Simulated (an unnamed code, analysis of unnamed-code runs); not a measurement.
# Na_i (6-fold void) in Na2WO4 (Fd-3m), charge −1

One charge state (−1) of a self-interstitial in Na2WO4 (Fd-3m), run in a cell of 56 host atoms with 1 Na put in.

Program: the unnamed code. Level of theory: plane-wave PAW DFT, PBEsol; relaxation and single points of a defect supercell at fixed charge in a uniform background. Results are calculated unless marked as measured.

### Step 1. Set-up

The cell holds 57 atoms: 17 Na, 8 W and 32 O. Cell: a = 9.109 Å, b = 9.109 Å, c = 9.109 Å, α = 90.0°, β = 90.0°, γ = 90.0°. It derives from Na2WO4 (space group Fd-3m). Nearest the centre at fractional (0.625, 0.398, 0.352): Na57 at 0.00 Å, O31 at 1.99 Å, O52 at 1.99 Å, W19 at 1.99 Å, W24 at 1.99 Å, O39 at 2.20 Å, O53 at 2.20 Å, O35 at 2.39 Å. The cell carries charge −1.

Known beforehand: the electronic dielectric constant, 2.86, and the static one, 6.10, from a response run on this crystal (DFPT, PBEsol) at that run's own cell.

The cell's shortest repeat is 9.1 Å.

The run is spin-polarised, with the moment locked to 2 μB.

### Step 2. Relaxing the atoms, PBEsol

Random displacements of about 0.05 Å break the site symmetry at the start, so that the relaxation can reach a distorted minimum if there is one. Forces are taken at the zone centre alone. The cell holds 1 electron more than the neutral one, with a uniform background that keeps it neutral on the whole. The moment is locked at 2 μB to get this spin state; other moments, where tried, are runs of their own.

File qm1_M2.relax_smeared/input.yaml:

```yaml
crystal:
  lattice:
    - [9.10882359, 0.0, 0.0]
    - [0.0, 9.10882359, 0.0]
    - [0.0, 0.0, 9.10882359]
  atoms:
    - { symbol: Na, position: [0.125, 0.375, 0.375] }
    - { symbol: Na, position: [0.125, 0.875, 0.875] }
    - { symbol: Na, position: [0.625, 0.375, 0.875] }
    - { symbol: Na, position: [0.625, 0.875, 0.375] }
    - { symbol: Na, position: [0.375, 0.125, 0.375] }
    - { symbol: Na, position: [0.375, 0.625, 0.875] }
    - { symbol: Na, position: [0.875, 0.125, 0.875] }
    - { symbol: Na, position: [0.875, 0.625, 0.375] }
    - { symbol: Na, position: [0.375, 0.375, 0.125] }
    - { symbol: Na, position: [0.375, 0.875, 0.625] }
    - { symbol: Na, position: [0.875, 0.375, 0.625] }
    - { symbol: Na, position: [0.875, 0.875, 0.125] }
    - { symbol: Na, position: [0.125, 0.125, 0.125] }
    - { symbol: Na, position: [0.125, 0.625, 0.625] }
    - { symbol: Na, position: [0.625, 0.125, 0.625] }
    - { symbol: Na, position: [0.625, 0.625, 0.125] }
    - { symbol: W, position: [0.25, 0.25, 0.75] }
    - { symbol: W, position: [0.25, 0.75, 0.25] }
    - { symbol: W, position: [0.75, 0.25, 0.25] }
    - { symbol: W, position: [0.75, 0.75, 0.75] }
    - { symbol: W, position: [0.0, 0.0, 0.5] }
    - { symbol: W, position: [0.0, 0.5, 0.0] }
    - { symbol: W, position: [0.5, 0.0, 0.0] }
    - { symbol: W, position: [0.5, 0.5, 0.5] }
    - { symbol: O, position: [0.36327612, 0.13672388, 0.63672388] }
    - { symbol: O, position: [0.36327612, 0.63672388, 0.13672388] }
    - { symbol: O, position: [0.86327612, 0.13672388, 0.13672388] }
    - { symbol: O, position: [0.86327612, 0.63672388, 0.63672388] }
    - { symbol: O, position: [0.13672388, 0.36327612, 0.63672388] }
    - { symbol: O, position: [0.13672388, 0.86327612, 0.13672388] }
    - { symbol: O, position: [0.63672388, 0.36327612, 0.13672388] }
    - { symbol: O, position: [0.63672388, 0.86327612, 0.63672388] }
    - { symbol: O, position: [0.13672388, 0.13672388, 0.86327612] }
    - { symbol: O, position: [0.13672388, 0.63672388, 0.36327612] }
    - { symbol: O, position: [0.63672388, 0.13672388, 0.36327612] }
    - { symbol: O, position: [0.63672388, 0.63672388, 0.86327612] }
    - { symbol: O, position: [0.36327612, 0.36327612, 0.86327612] }
    - { symbol: O, position: [0.36327612, 0.86327612, 0.36327612] }
    - { symbol: O, position: [0.86327612, 0.36327612, 0.36327612] }
    - { symbol: O, position: [0.86327612, 0.86327612, 0.86327612] }
    - { symbol: O, position: [0.38672388, 0.11327612, 0.11327612] }
    - { symbol: O, position: [0.38672388, 0.61327612, 0.61327612] }
    - { symbol: O, position: [0.88672388, 0.11327612, 0.61327612] }
    - { symbol: O, position: [0.88672388, 0.61327612, 0.11327612] }
    - { symbol: O, position: [0.11327612, 0.38672388, 0.11327612] }
    - { symbol: O, position: [0.11327612, 0.88672388, 0.61327612] }
    - { symbol: O, position: [0.61327612, 0.38672388, 0.61327612] }
    - { symbol: O, position: [0.61327612, 0.88672388, 0.11327612] }
    - { symbol: O, position: [0.11327612, 0.11327612, 0.38672388] }
    - { symbol: O, position: [0.11327612, 0.61327612, 0.88672388] }
    - { symbol: O, position: [0.61327612, 0.11327612, 0.88672388] }
    - { symbol: O, position: [0.61327612, 0.61327612, 0.38672388] }
    - { symbol: O, position: [0.38672388, 0.38672388, 0.38672388] }
    - { symbol: O, position: [0.38672388, 0.88672388, 0.88672388] }
    - { symbol: O, position: [0.88672388, 0.38672388, 0.88672388] }
    - { symbol: O, position: [0.88672388, 0.88672388, 0.38672388] }
  supercell: [1, 1, 1]
  defects:
    - { interstitial: { symbol: Na, position: [0.625, 0.398085, 0.351915] } }
total_charge: -1
basis:
  ecutwfc: 420
  xc_grid: 2
hamiltonian:
  xc: pbesol
  pseudopotentials: { kind: paw, paw: { folder: soft_1 }, xc_functional: pbe }
kpoints:
  mp_grid: { grid: [1, 1, 1] }
magnetization:
  spin_polarized: true
  initial_magnetization: 2
  spin_locking: { lock_magnetization: hard }
scf:
  occupations: { method: fermi_dirac, width: 0.01 }
  max_iter: 80
output:
  forces: true
  charged_corrections: { epsilon: 2.86, static_epsilon: 6.1 }
relax:
  f_tol: 0.01
  max_steps: 80
  random_displacement: { amplitude: 0.05, seed: 3671 }
checkpoint:
  write: "../qm1_M2.relax_smeared.run"
  compress: false
  write_wavefunctions: true
  write_every: 100000
```

On the command line:

```bash
$ dft run input.yaml --threads 4 --pin off --max-ram 7536MiB --backend cpu --events-out ev --progress --plain --runs-dir out
```

Numbers of over 12 decimals in the logs are rounded to 6 here.

Log:

```text
[... repeated set-up lines and file paths are left out, and long positions are rounded to six places ...]
Engine: dft, aarch64-unknown-linux-gnu
Pseudopotentials: kind: paw
Pseudopotential: Na, paw, valence charge 9, recommended cutoff 420 eV (normal), soft_1/Na.paw
Pseudopotential: W, paw, valence charge 14, recommended cutoff 420 eV (normal), soft_1/W.paw
Pseudopotential: O, paw, valence charge 6, recommended cutoff 420 eV (normal), soft_1/O.paw
Functional definition: PBEsol
  exchange = pbesol_x
  correlation = pbesol_c
Crystal: 57 atoms, lattice volume = 755.765 Å³
Basis set: ecut = 420 eV, 14771 PW (Γ), exchange–correlation on 128×128×128 points (8 copies of the dense FFT grid, shifted against one another)
Bands: 287, of which v1, the nominal top of the filled ones, is band 229 counted from 1 (228 counted from 0)
Symmetry: 1 space group operations
k-points: 1
Non-local potential: Na, projectors of the file, l = 0: 3, l = 1: 2, l = 2: 1
Non-local potential: W, projectors of the file, l = 0: 3, l = 1: 2, l = 2: 2, l = 3: 1
Non-local potential: O, projectors of the file, l = 0: 2, l = 1: 2, l = 2: 1
PAW form: soft (Blöchl's): semilocal exchange-correlation on the pseudo side does not see the compensation charge
PAW frozen core: Na, regenerated for the run's functional, and the local potential with it (the file was generated under x = pbe(κ = 0.804, μ = 0.219515), c = pbe(β = 0.066725))
PAW frozen core: W, regenerated for the run's functional, and the local potential with it (the file was generated under x = pbe(κ = 0.804, μ = 0.219515), c = pbe(β = 0.066725))
PAW frozen core: O, regenerated for the run's functional, and the local potential with it (the file was generated under x = pbe(κ = 0.804, μ = 0.219515), c = pbe(β = 0.066725))
PAW one-centre angular grid: Na, 110 points (default); XC on 64 Gauss nodes
PAW one-centre angular grid: W, 590 points (default); XC on 64 Gauss nodes
PAW one-centre angular grid: O, 110 points (default); XC on 64 Gauss nodes
Initial density: superposition of atomic densities (chi_scale 0.1, normalization cell, long waves kept (reshape's long-wave potential 0.44 eV rms))
Starting moments: Σ|m| = 2 μB on 57 of 57 sites
Initial wavefunctions: pseudopotential atomic-orbital guess
Functional: x = pbesol(κ = 0.804, μ = 0.123457), c = pbesol(β = 0.046)
SCF iter   1: F=—  HF=-125086.609350 eV  |F-HF|=—  |Δ(HF+E_count)|=         —  Δρ=4.60e-2 (↑4.60e-2 ↓4.60e-2)  dr2=1.03e2  dr2_m=5.27e-2  M=2.000 μB ∫|m|=2.005 μB  β_m=0.30  ethr=3.10e-3  ⟨swp⟩=6.0  Hψ=2212  notcnv=0
preconditioner: auto → Kerker (q_TF=auto, 2.510 Å⁻¹)  [metal: Δε(μ)=0.007 eV  Ē_g=7.969 eV  σ=0.010 eV  W_gap=0.17  n_scr=202 (ndim 8)  ℏωp=18.8 eV  f_vac=0.000  D(μ)=48.68/eV (n_scr^D=484)]
spin=Collinear: Kerker preconditioning applied to the charge; magnetization (m = ρ↑ − ρ↓) channel mixes plain (no charge-response kernel on spin).
SCF iter   2: F=—  HF=-125100.903909 eV  |F-HF|=—  |Δ(HF+E_count)|=    1.43e1  Δρ=3.25e-2 (↑3.22e-2 ↓3.25e-2)  dr2=6.72e1  dr2_m=4.75e-2  M=2.000 μB ∫|m|=2.010 μB  β_m=0.65  ethr=3.10e-3  ⟨swp⟩=2.5  Hψ=1031  notcnv=0  defer=102
SCF iter   3: F=—  HF=-125122.824529 eV  |F-HF|=—  |Δ(HF+E_count)|=    2.19e1  Δρ=1.27e-2 (↑1.27e-2 ↓1.14e-2)  dr2=1.47e1  dr2_m=7.37e-2  M=2.000 μB ∫|m|=2.068 μB  β_m=0.75  ethr=3.10e-3  ⟨swp⟩=3.5  Hψ=1046  notcnv=0  defer=102
SCF iter   4: F=—  HF=-125118.083744 eV  |F-HF|=—  |Δ(HF+E_count)|=    4.74e0  Δρ=7.05e-3 (↑7.05e-3 ↓6.63e-3)  dr2=4.11e0  dr2_m=6.33e-3  M=2.000 μB ∫|m|=2.095 μB  β_m=0.87  ethr=3.10e-3  ⟨swp⟩=4.0  Hψ=791  notcnv=0  defer=102
SCF iter   5: F=—  HF=-125119.577164 eV  |F-HF|=—  |Δ(HF+E_count)|=    1.49e0  Δρ=3.30e-3 (↑3.30e-3 ↓3.04e-3)  dr2=1.32e0  dr2_m=3.20e-3  M=2.000 μB ∫|m|=2.059 μB  β_m=0.94  ethr=8.97e-4  ⟨swp⟩=4.0  Hψ=789  notcnv=0  defer=102
SCF iter   6: F=—  HF=-125119.236204 eV  |F-HF|=—  |Δ(HF+E_count)|=   3.41e-1  Δρ=4.05e-3 (↑4.05e-3 ↓2.16e-3)  dr2=3.49e-1  dr2_m=2.05e-2  M=2.000 μB ∫|m|=2.098 μB  β_m=0.97  ethr=2.88e-4  ⟨swp⟩=3.5  Hψ=890  notcnv=0  defer=98
SCF iter   7: F=—  HF=-125119.382840 eV  |F-HF|=—  |Δ(HF+E_count)|=         —  Δρ=3.30e-3 (↑3.30e-3 ↓1.18e-3)  dr2=1.50e-1  dr2_m=2.08e-2  M=2.000 μB ∫|m|=2.061 μB  β_m=0.97  ethr=7.63e-5  ⟨swp⟩=5.5  Hψ=988  notcnv=0  defer=98
SCF iter   8: F=—  HF=-125119.402898 eV  |F-HF|=—  |Δ(HF+E_count)|=   2.01e-2  Δρ=9.23e-4 (↑9.23e-4 ↓5.99e-4)  dr2=4.33e-2  dr2_m=6.90e-4  M=2.000 μB ∫|m|=2.070 μB  β_m=0.98  ethr=3.28e-5  ⟨swp⟩=5.0  Hψ=1125  notcnv=0  defer=98
SCF iter   9: F=—  HF=-125119.401053 eV  |F-HF|=—  |Δ(HF+E_count)|=   1.84e-3  Δρ=6.73e-4 (↑6.73e-4 ↓3.55e-4)  dr2=1.73e-2  dr2_m=5.60e-4  M=2.000 μB ∫|m|=2.082 μB  β_m=0.99  ethr=9.44e-6  ⟨swp⟩=7.0  Hψ=1233  notcnv=0  defer=96
SCF iter  10: F=—  HF=-125119.402468 eV  |F-HF|=—  |Δ(HF+E_count)|=   1.41e-3  Δρ=3.27e-4 (↑3.27e-4 ↓1.72e-4)  dr2=5.83e-3  dr2_m=1.51e-4  M=2.000 μB ∫|m|=2.082 μB  β_m=1.00  ethr=3.77e-6  ⟨swp⟩=4.0  Hψ=920  notcnv=0  defer=96
SCF iter  11: F=—  HF=-125119.402098 eV  |F-HF|=—  |Δ(HF+E_count)|=   3.70e-4  Δρ=1.50e-4 (↑1.50e-4 ↓1.39e-4)  dr2=1.63e-3  dr2_m=1.97e-5  M=2.000 μB ∫|m|=2.080 μB  β_m=1.00  ethr=1.27e-6  ⟨swp⟩=4.0  Hψ=982  notcnv=0  defer=96
SCF iter  12: F=—  HF=-125119.402067 eV  |F-HF|=—  |Δ(HF+E_count)|=   3.09e-5  Δρ=2.36e-4 (↑2.36e-4 ↓5.60e-5)  dr2=9.54e-4  dr2_m=1.04e-4  M=2.000 μB ∫|m|=2.080 μB  β_m=1.00  ethr=3.55e-7  ⟨swp⟩=2.0  Hψ=794  notcnv=0  defer=96
SCF iter  13: F=—  HF=-125119.402145 eV  |F-HF|=—  |Δ(HF+E_count)|=   7.83e-5  Δρ=1.04e-4 (↑1.04e-4 ↓4.36e-5)  dr2=4.12e-4  dr2_m=1.54e-5  M=2.000 μB ∫|m|=2.079 μB  β_m=1.00  ethr=2.08e-7  ⟨swp⟩=2.0  Hψ=999  notcnv=0  defer=96
SCF iter  14: F=—  HF=-125119.402078 eV  |F-HF|=—  |Δ(HF+E_count)|=   6.72e-5  Δρ=1.22e-4 (↑1.22e-4 ↓3.01e-5)  dr2=2.29e-4  dr2_m=2.89e-5  M=2.000 μB ∫|m|=2.080 μB  β_m=1.00  ethr=9.00e-8  ⟨swp⟩=2.0  Hψ=988  notcnv=0  defer=96
SCF iter  15: F=—  HF=-125119.402095 eV  |F-HF|=—  |Δ(HF+E_count)|=   1.71e-5  Δρ=7.01e-5 (↑7.01e-5 ↓1.90e-5)  dr2=9.73e-5  dr2_m=8.32e-6  M=2.000 μB ∫|m|=2.080 μB  β_m=1.00  ethr=5.00e-8  ⟨swp⟩=2.0  Hψ=953  notcnv=0  defer=96
SCF iter  16: F=—  HF=-125119.402096 eV  |F-HF|=—  |Δ(HF+E_count)|=   3.41e-7  Δρ=2.51e-5 (↑2.51e-5 ↓1.23e-5)  dr2=1.92e-5  dr2_m=6.91e-7  M=2.000 μB ∫|m|=2.080 μB  β_m=1.00  ethr=2.12e-8  ⟨swp⟩=2.5  Hψ=843  notcnv=0  defer=96
SCF iter  17: F=—  HF=-125119.402094 eV  |F-HF|=—  |Δ(HF+E_count)|=   1.61e-6  Δρ=1.07e-5 (↑1.07e-5 ↓7.02e-6)  dr2=2.99e-6  dr2_m=1.20e-7  M=2.000 μB ∫|m|=2.080 μB  β_m=0.96  ethr=4.20e-9  ⟨swp⟩=2.0  Hψ=978  notcnv=0  defer=96
[...]
relax step  23: F+E_penalty+E_count = -125125.62187409 eV  Δ(F+E_penalty+E_count) = -2.958e-2 eV  max|allowed force component| = 2.785e-1 eV/Å  Δτ_max = 0.2000 Å  (10 SCF iters, dr2 threshold 4.99e-6 eV, accepted)
relax step  24: F+E_penalty+E_count = -125125.64624485 eV  Δ(F+E_penalty+E_count) = -2.437e-2 eV  max|allowed force component| = 1.740e-1 eV/Å  Δτ_max = 0.0380 Å  (6 SCF iters, dr2 threshold 1.34e-5 eV, accepted)
relax step  25: F+E_penalty+E_count = -125125.65032802 eV  Δ(F+E_penalty+E_count) = -4.083e-3 eV  max|allowed force component| = 1.669e-1 eV/Å  Δτ_max = 0.0521 Å  (8 SCF iters, dr2 threshold 1.18e-5 eV, accepted)
relax step  26: F+E_penalty+E_count = -125125.65404081 eV  Δ(F+E_penalty+E_count) = -3.713e-3 eV  max|allowed force component| = 3.319e-2 eV/Å  Δτ_max = 0.0312 Å  (6 SCF iters, dr2 threshold 1.09e-5 eV, accepted)
relax step  27: F+E_penalty+E_count = -125125.65485518 eV  Δ(F+E_penalty+E_count) = -8.144e-4 eV  max|allowed force component| = 1.425e-2 eV/Å  Δτ_max = 0.0103 Å  (8 SCF iters, accepted)
relax step  28: F+E_penalty+E_count = -125125.65494955 eV  Δ(F+E_penalty+E_count) = -9.437e-5 eV  max|allowed force component| = 1.206e-2 eV/Å  Δτ_max = 0.0035 Å  (7 SCF iters, accepted)
SCF iter   1: F=—  HF=-125125.653393 eV  |F-HF|=—  |Δ(HF+E_count)|=         —  Δρ=1.59e-4 (↑1.45e-4 ↓1.59e-4)  dr2=3.88e-4  dr2_m=4.47e-6  M=2.000 μB ∫|m|=2.105 μB  β_m=0.65  ethr=7.81e-7  ⟨swp⟩=4.0  Hψ=1281  notcnv=0  defer=93
SCF iter   2: F=—  HF=-125125.655020 eV  |F-HF|=—  |Δ(HF+E_count)|=   1.63e-3  Δρ=6.61e-5 (↑6.14e-5 ↓6.61e-5)  dr2=6.99e-5  dr2_m=1.04e-6  M=2.000 μB ∫|m|=2.105 μB  β_m=0.65  ethr=8.47e-8  ⟨swp⟩=2.0  Hψ=855  notcnv=0  defer=93
SCF iter   3: F=—  HF=-125125.655000 eV  |F-HF|=—  |Δ(HF+E_count)|=   2.02e-5  Δρ=1.06e-5 (↑1.06e-5 ↓1.01e-5)  dr2=2.42e-6  dr2_m=4.86e-8  M=2.000 μB ∫|m|=2.105 μB  β_m=0.66  ethr=1.53e-8  ⟨swp⟩=2.0  Hψ=1016  notcnv=0  defer=93
SCF iter   4: F=—  HF=-125125.655000 eV  |F-HF|=—  |Δ(HF+E_count)|=   1.26e-7  Δρ=4.05e-6 (↑4.05e-6 ↓3.88e-6)  dr2=4.34e-7  dr2_m=9.62e-9  M=2.000 μB ∫|m|=2.105 μB  β_m=0.81  ethr=5.29e-10  ⟨swp⟩=2.0  Hψ=934  notcnv=0  defer=93
SCF iter   5: F=—  HF=-125125.655000 eV  |F-HF|=—  |Δ(HF+E_count)|=   1.94e-7  Δρ=1.12e-6 (↑1.12e-6 ↓8.23e-7)  dr2=2.94e-8  dr2_m=9.71e-10  M=2.000 μB ∫|m|=2.105 μB  β_m=0.90  ethr=9.48e-11  ⟨swp⟩=2.0  Hψ=938  notcnv=0  defer=93
SCF iter   6: F=-125125.655000 eV  HF=-125125.655000 eV  |F-HF|=1.41e-8  |Δ(HF+E_count)|=   1.85e-8  Δρ=7.24e-7 (↑7.24e-7 ↓6.24e-7)  dr2=1.75e-8  dr2_m=2.12e-10  M=2.000 μB ∫|m|=2.105 μB  ethr=6.42e-12  ⟨swp⟩=1.0  Hψ=1600  notcnv=0
SCF 29 converged in 6 iterations: F = -125125.655000 eV  dr2 = 1.75e-8
relax step  29: F+E_penalty+E_count = -125125.65500018 eV  Δ(F+E_penalty+E_count) = -5.063e-5 eV  max|allowed force component| = 1.968e-3 eV/Å  Δτ_max = 0.0050 Å  (6 SCF iters, accepted)
NSCF: frozen V_eff on 1 k-points
the band table was solved once a step of the walk had ended and its energy, with any forces and stress, was formed, with the checks that follow a solve (2083 applications of the Hamiltonian). They found nothing against the state; [...]
SCF converged after 6 iterations
Stability checked in part: among states of this total moment the steps that led to this state did not find it unstable. No probe was made; neither looks for a lower state of another moment (fixed_total_moment; see scf.lower_state_search)
Magnetization: 2.0000 μB (230.0000 up, 228.0000 down)
Absolute magnetization: 2.1139 μB (∫|ρ↑−ρ↓|, with the PAW one-centre terms)
Spin contamination: 0.0027 ħ² per cell (⟨S²⟩ above its minimum at these occupations)
Per-site moments (μB) at R_I (Å): [(0.00387416, 0.926774), (0.00225634, 0.968820), (0.00387887, 0.926879), [... 54 left out ...]
Free energy (F): -125125.655000 eV
Harris-Foulkes:  -125125.655000 eV  (|F-HF|=1.41e-8)
Internal energy: -125125.655000 eV  (E = F + TS)
E sigma→0 (E₀):  -125125.655000 eV
Fermi energy:    9.080793 (↑ 9.270691, ↓ 7.159966) eV
--- Per-component energies (eV) ---
  E_band       = -5919.287049
  E_kinetic    = 10666.263454
  E_local      = -43393.998094  (includes V_loc(G=0)·N_el)
  E_nonlocal   = 6256.310805
  E_hartree    = 15225.162113
  E_xc         = -5005.219306
  E_vxc        = -5545.354729  (∫ρ·V_xc dr)
  E_paw        = -77447.079529  (= ΣΔE_a)
  E_vpaw       = -4352.859185  (= ΣTr[D̂ρ^β])
  E_aug_tail   = 0.026563  (compensation charges beyond the density's cutoff)
  E_ewald      = -31430.954876
  E_core_change = 3.833870  (= ΣΔE_core)
  E_smearing   = -0.000000  (= −TS)
  E_closure    = -0.000000  (closes the sum)
  E_deformation_potential = -14.437401  (in the stress; not in F)
  Σ components = -125125.655000   (vs F -125125.655000, Δ=0.00e0)
--- Forces (eV/Å), atoms counted from 1 ---
  atom   1  Na     0.00032845    -0.00040849    -0.00009898
  atom   2  Na     0.00025839    -0.00009694     0.00004140
  [... 13 atoms left out ...]
  atom  16  Na    -0.00058987    -0.00022086     0.00032747
  [... 2 atoms left out ...]
  atom  19  W     -0.00144952     0.00104535    -0.00096224
  [... 4 atoms left out ...]
  atom  24  W     -0.00022756     0.00028361    -0.00011143
  [... 6 atoms left out ...]
  atom  31  O      0.00150611    -0.00085834     0.00098982
  [... 3 atoms left out ...]
  atom  35  O      0.00070517     0.00090717    -0.00073878
  [... 3 atoms left out ...]
  atom  39  O     -0.00027991     0.00011042    -0.00070891
  [... 7 atoms left out ...]
  atom  47  O     -0.00016563    -0.00005710     0.00023294
  [... 4 atoms left out ...]
  atom  52  O      0.00049982     0.00034793    -0.00063844
  atom  53  O     -0.00016954    -0.00017232    -0.00050561
  [... 3 atoms left out ...]
  atom  57  Na    -0.00166887    -0.00026185    -0.00037007
  max |Σ_I F_I| component: 2.60e-5 eV/Å
--- Charged-cell corrections in eV (Makov–Payne, q = -1.000 e, ε = 6.100) ---
  F (periodic)     = -125125.655000  (uncorrected; the corrections below are reported, never added to it)
  E_corr1          = +0.367650  (monopole, q²α_M/2εL)
  F Makov-Payne    = -125125.287350  (F + E_corr1; no measured alignment; for a localised charge, not one spread in a band: unchecked)
  no potential alignment in this run, which stands beside a crystal: run the host's input off dft write-host-input, and read the two finished runs by dft place-levels (neither reads a slab, a wire or a sheet, whose cell leaves a vacuum)
--- Band table (eV) ---
  k-point 0 ↑: bands = ["-68.5017", "-68.5016", "-68.5015", "-68.5013", [... 279 left out ...] "14.4620", "14.5077", "14.5853", "14.6061"]
  k-point 0 ↓: bands = ["-68.4858", "-68.4857", "-68.4856", "-68.4854", [... 279 left out ...] "14.5229", "14.6226", "14.6820", "14.6879"]
--- Relaxed structure (29 steps of the walk, 28 accepted, 0 SCFs on fresh bases) ---
  F+E_penalty+E_count = -125125.65500018 eV   max|allowed force component| = 1.968e-3 eV/Å
  atoms:
    - { symbol: Na, position: [0.134324, 0.372589, 0.387834] }
    - { symbol: Na, position: [0.122294, 0.864159, 0.886951] }
    [... 13 atoms left out ...]
    - { symbol: Na, position: [0.624048, 0.633524, 0.126949] }
    [... 2 atoms left out ...]
    - { symbol: W, position: [0.815634, 0.261414, 0.242761] }
    [... 4 atoms left out ...]
    - { symbol: W, position: [0.500907, 0.502211, 0.507561] }
    [... 6 atoms left out ...]
    - { symbol: O, position: [0.721125, 0.389157, 0.115047] }
    [... 3 atoms left out ...]
    - { symbol: O, position: [0.663666, 0.167993, 0.336191] }
    [... 3 atoms left out ...]
    - { symbol: O, position: [0.887718, 0.370706, 0.392300] }
    [... 7 atoms left out ...]
    - { symbol: O, position: [0.615375, 0.390217, 0.618929] }
    [... 4 atoms left out ...]
    - { symbol: O, position: [0.609980, 0.613008, 0.388486] }
    - { symbol: O, position: [0.389866, 0.384984, 0.393504] }
    [... 3 atoms left out ...]
    - { symbol: Na, position: [0.505700, 0.313815, 0.190689] }
```

Elapsed: 5.6 min, on 4 threads of Arm Neoverse V1, shared host; peak memory 1.6 GiB.

Step by step (22 of 29):

```csv
step,energy less that of the first step (eV),largest force component (eV/Å)
1,0.0000,8.4656
2,-3.6892,2.1572
4,-5.2948,0.4652
5,-5.3975,0.3503
6,-5.4204,0.1115
8,-5.4396,0.0968
9,-5.4494,0.1468
10,-5.4604,0.2260
12,-5.5499,0.4579
13,-5.6337,0.3915
14,-5.7225,0.2773
16,-5.8836,0.3190
17,-5.9652,0.1348
18,-6.0127,0.3011
20,-6.1067,0.2414
21,-6.1311,0.4087
22,-6.1902,0.1699
24,-6.2441,0.1740
25,-6.2482,0.1669
26,-6.2519,0.0332
28,-6.2529,0.0121
29,-6.2529,0.0020
```

Relaxation step 7 was tried and not accepted.

The atoms that moved most (Å, from the sites as typed, ahead of the random displacement, the mean shift of all atoms taken out):

```csv
atom,dx,dy,dz,length
Na57,-1.085,-0.763,-1.471,1.981
Na9,-1.112,0.560,-0.523,1.350
O31,0.771,0.241,-0.200,0.832
O45,-0.690,-0.233,0.273,0.778
W19,0.600,0.109,-0.069,0.614
W22,-0.519,-0.101,0.141,0.548
O50,-0.167,-0.282,0.322,0.459
O35,0.247,0.290,-0.250,0.455
```

The largest force component ends at 0.0020 eV/Å, within the tolerance of 0.01 eV/Å. The energy fell by 6.25 eV, counted from the randomly displaced start.

Neighbours of Na57 at the end:

```csv
atom,distance (Å)
O31,2.190
O53,2.224
O41,2.225
O35,2.365
Na5,2.785
Na9,2.793
W19,2.902
Na16,3.159
Na3,3.161
```

[end of part 1 of 2]

[Logs are printed without paths, hosts, clocks, repeated set-up lines and the standing remarks that a program may print on its own settings, such as how far it seeks lower states.]

[Hosts, paths, dates, database ids (printed as entryN), source tags and the programs' standing remarks are cut or masked in the printed files.]

[A defect's name tells the site on which it was built; relaxed atoms can leave that site.]

[For some hosts the program warned that the k-mesh of the response run may be too coarse for force constants and the static dielectric constant; such warnings are not shown here.]
